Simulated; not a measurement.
# HoP: which magnetic order is lowest

Aim: find out whether HoP carries moments, and which collinear order costs least.

Program: an electronic-structure code. Level of theory: LDA with U = 6 eV on Ho f; plane-wave spin-polarised DFT, collinear, default PAW files, self-consistent single point. Results are calculated unless marked as measured.

Report form: the programs' logs are mostly left out.

In doubt: a part-filled 4f shell, where there is one, can sit in one of many states (steps 2, 3, 4), so energies may not be the lowest and differences between runs may mislead; derivatives with an open 4f shell can jump between states (in some of the runs), which bears on exchange couplings and what follows from them.

**1. Starting point**

It takes space group Fm-3m (No. 225, cubic). Conventional cell: a = 5.620 Å, b = 5.620 Å, c = 5.620 Å, α = 90.00°, β = 90.00°, γ = 90.00°. Nearest to Ho lie 6 P at 2.81 Å. Nearest to P lie 6 Ho at 2.81 Å. Farther neighbours are not listed.

**2. Order 1, typed as ferro +**

The density is converged from the given moments; the state reached depends on that start.

All moments start parallel, the simplest order.

input.yaml reads:

```yaml
crystal:
  lattice:
    - [0.0, 2.81, 2.81]
    - [2.81, 0.0, 2.81]
    - [2.81, 2.81, 0.0]
  atoms:
    - { symbol: Ho, position: [0.0, 0.0, 0.0], spin: 4.0 }
    - { symbol: P, position: [0.5, 0.5, 0.5] }
magnetization:
  spin_polarized: true
kpoints:
  mp_grid: { grid: [10, 10, 10] }
hamiltonian:
  xc: lda
  hubbard: { sites: [{ species: Ho, l: f, u_eff: 6.0 }] }
scf:
  occupations: { method: fermi_dirac, width: 0.1 }
  lower_state_search: "off"
checkpoint:
  write: ground.run
  compress: false
  write_wavefunctions: false
  write_every: 100000
```

Started as:

```sh
> dft run input.yaml --threads 2 --pin off --max-ram 5120MiB --backend cpu --events-out ev --progress --plain --runs-dir out
```

Wall time 4 s (2 threads of Arm Neoverse V2, shared host); peak memory 0.36 GiB; 7.5 s of CPU time.

Site moment by atom:

```
atom  site moment (μB)
 Ho1              3.99
  P2             -0.04
```

The run ends ferromagnetic, with moments up to 3.99 μB.

**3. Order 2, typed as antiferro q=(0,1/2,1/2) +−**

Wavevectors q are in fractions of the reciprocal vectors of the first cell as typed.

Opposed moments come next; the k mesh has the same density, so that energies compare.

The cell is doubled to 4 atoms to hold this order.

input.yaml, the sections that differ from step 2:

```yaml
crystal:
  lattice:
    - [0.0, 2.81, 2.81]
    - [5.62, 0.0, 5.62]
    - [5.62, 2.81, 2.81]
  atoms:
    - { symbol: Ho, position: [0.0, 0.0, 0.0], spin: 4.0 }
    - { symbol: Ho, position: [0.0, 0.5, 0.0], spin: -4.0 }
    - { symbol: P, position: [0.5, 0.0, 0.5] }
    - { symbol: P, position: [0.5, 0.5, 0.5] }
kpoints:
  mp_grid: { grid: [10, 5, 10] }
# magnetization, hamiltonian, scf, checkpoint: as in step 2
```

It took 10 s on 2 threads; peak memory 0.62 GiB; 20 s of CPU time.

Site moment by atom:

```
atom  site moment (μB)
 Ho1              3.99
 Ho2             -3.99
  P3              0.02
  P4             -0.02
```

The run ends antiferromagnetic, with moments up to 3.99 μB, 0.392 meV an atom above the first run in free energy.

**4. Start 3: antiferro q=(0,0,1/2) +−**

A self-consistent run from these starting moments shows which magnetic state they lead to.

This order needs a doubled cell of 4 atoms.

This run holds the same structure in another cell (b 7.948 → 3.974 Å, c 6.883 → 7.948 Å, α 30.0 → 60.0°, β 54.7 → 60.0°).

input.yaml, the sections that differ from step 3:

```yaml
crystal:
  lattice:
    - [0.0, 2.81, 2.81]
    - [2.81, 0.0, 2.81]
    - [5.62, 5.62, 0.0]
  atoms:
    - { symbol: Ho, position: [0.0, 0.0, 0.0], spin: 4.0 }
    - { symbol: Ho, position: [0.0, 0.0, 0.5], spin: -4.0 }
    - { symbol: P, position: [0.5, 0.5, 0.25] }
    - { symbol: P, position: [0.5, 0.5, 0.75] }
kpoints:
  mp_grid: { grid: [10, 10, 5] }
# magnetization, hamiltonian, scf, checkpoint: as in step 3
```

The job ended after 12 s (2 threads; peak memory 0.59 GiB).

Site moment by atom:

```
atom  site moment (μB)
 Ho1              4.00
 Ho2             -4.00
  P3              0.00
  P4              0.00
```

The run ends antiferromagnetic, with moments up to 4.00 μB, 13.0 meV an atom above the first run in free energy.

**5. Ranking**

Lowest of the starts tried; no proof of the ground state. Ranking, by row:

```
               typed order        final state  order kept  energy over the lowest (meV an atom)  energy (meV a magnetic atom)  largest moment (μB)  net moment (μB a cell)  atoms
                   ferro +      ferromagnetic         yes                                     0                             0                3.987                   3.985      2
antiferro q=(0,1/2,1/2) +-  antiferromagnetic         yes                                 0.392                         0.783                3.986                       0      4
  antiferro q=(0,0,1/2) +-  antiferromagnetic         yes                                 13.02                         26.04                4.003                       0      4
```

**6. Check by the couplings**

Couplings from a run on the lowest state (constrained moments), the nearest shells, then any above a tenth of the largest J:

```
 pair  distance (Å)  mean J (meV)  range within the shell (meV)
Ho–Ho          3.97        0.0334                             0
Ho–Ho          5.62        0.0278                             0
Ho–Ho          6.88      -0.00224                             0
Ho–Ho          7.95        0.0174                             0
Ho–Ho          8.89       0.00818                             0
Ho–Ho          9.73       0.00278                             0
Ho–Ho         10.51        2.6e-4                             0
```

With E = −Σ J e·e over ordered pairs, summed pair by pair out to 11.24 Å, the orders cost (meV a magnetic atom):

```
               typed order  self-consistent  from the couplings
                   ferro +              0.0                 0.0
antiferro q=(0,1/2,1/2) +-              0.8                 0.7
  antiferro q=(0,0,1/2) +-             26.0                 0.9
```

**7. What came out**

| Quantity | Value |
| --- | --- |
| lowest state found | ferromagnetic (typed ferro +) |
| largest site moment in that state | 3.99 μB |
| net moment a cell in that state | 3.99 μB |
| next state | antiferromagnetic, 0.783 meV a magnetic atom higher |

**Reading.** Of the runs that finished, the ferromagnetic state from the start «ferro +» lies lowest, with moments up to 3.99 μB, 0.78 meV a magnetic atom below the next, an antiferromagnetic state. The two lowest states lie so close that the mesh, the functional or spin–orbit coupling could swap them. The moments on Ho change by no more than 1 % between the orders, so they keep their size. The couplings rank the orders as the self-consistent runs do; the largest miss is 25.1 meV, on an order at 26.0 meV. These are free energies at a smearing of 0.1 eV; extrapolated to zero width the step to the next state is 1.06 meV a magnetic atom.

To bear in mind: Only free energies at a smearing of 0.1 eV are compared; with states at the Fermi level the differences shift at zero width. Only 3 distinct collinear end states were compared; further patterns, canted and longer-period orders are not in the ranking. The cell is a database entry; whether it is the phase that this substance takes at low temperature was not checked, so the results belong to this structure alone. The program's own search for lower states was off in the run that this rests on. Open f shells have many stationary orbital fillings and no spin–orbit coupling acts here, so the state need not be the lowest and spin-only moments miss the orbital part.

[Logs and program files are shortened in this print: banners, set-up blocks, solver, clock and traceback lines can be left out without a mark of their own.]

[Logs are printed without paths, hosts, clocks, repeated set-up lines and the standing remarks that a program may print on its own settings, such as how far it seeks lower states.]

[Hosts, paths, dates, database ids (printed as entryN), source tags and the programs' standing remarks are cut or masked in the printed files.]

[Where a cell is said to come from a database of computed structures, the database is the Materials Project.]
